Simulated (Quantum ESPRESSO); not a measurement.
## MgO (Periclase): pressure against volume, fitted and tested on a withheld row

The database entry behind the starting cell differs from later determinations by our own check (about 0.1 % long), so it need not match the best structure at ambient conditions.

System: MgO (Periclase), 1 Mg and 1 O in the cell, space group Fm-3m. From the study “MgO (Periclase): the optical phonon under strain”.

Method: DFT LDA, scalar-relativistic, plane waves, PseudoDojo norm-conserving pseudopotentials (Quantum ESPRESSO 7.5). Settings shared by all rows: cutoff 92 Ry, 12×12×12 k-mesh, fixed occupations, SCF threshold 1.00e-12 Ry.

Each row is one run; the cell is scaled evenly and the fractional positions agree within 0.0002.

The table, with one value held back (times on 4 MPI ranks of Intel Xeon Platinum 8259CL at 2.50GHz (Skylake/Cascade Lake), shared host):

```csv
volume (Å³/atom),pressure (GPa),time
8.4609,12.10,10 s
8.7309,5.58,7.8 s
9.001,-0.01,7.7 s
9.271,?,9 s
9.541,-8.91,8.3 s
```

**Question.** Fit the rows given and predict the pressure at volume = 9.271 Å³/atom.

**Law.** The bulk modulus is B = −dP/d ln V, and it changes with volume, so the pressure is fitted as a parabola in u = ln(V/9.001). In symbols, P = c0 + c1 u + c2 u², with pressure in GPa.

**Fit.** Least squares on 4 rows gives c0 = -0.023426, c1 = -173.498 and c2 = 360.658.

```
volume (Å³/atom)          u  computed     fit  computed − fit
          8.4609   -0.06188     12.10  12.094           0.006
          8.7309  -0.030467      5.58   5.597          -0.017
           9.001          0     -0.01  -0.023           0.013
           9.541   0.058263     -8.91  -8.908          -0.002
```

At V = 9.001, where u = 0, the slope gives B = −dP/d ln V = 173 GPa. The fit crosses zero pressure at u = -1.4e-4, V = 9 Å³/atom.

**Prediction.** At volume = 9.271 Å³/atom, u = 0.029556, so the law predicts -4.836 GPa. The computed value is -4.80 GPa, 0.036 above the prediction (0.7 % of it). The row lies between fitted rows, so this is an interpolation.

[Host names and launcher messages were left out of these logs when they were recorded.]

[Logs are printed without paths, hosts, clocks, repeated set-up lines and the standing remarks that a program may print on its own settings, such as how far it seeks lower states.]

[Hosts, paths, dates, database ids (printed as entryN), source tags and the programs' standing remarks are cut or masked in the printed files.]
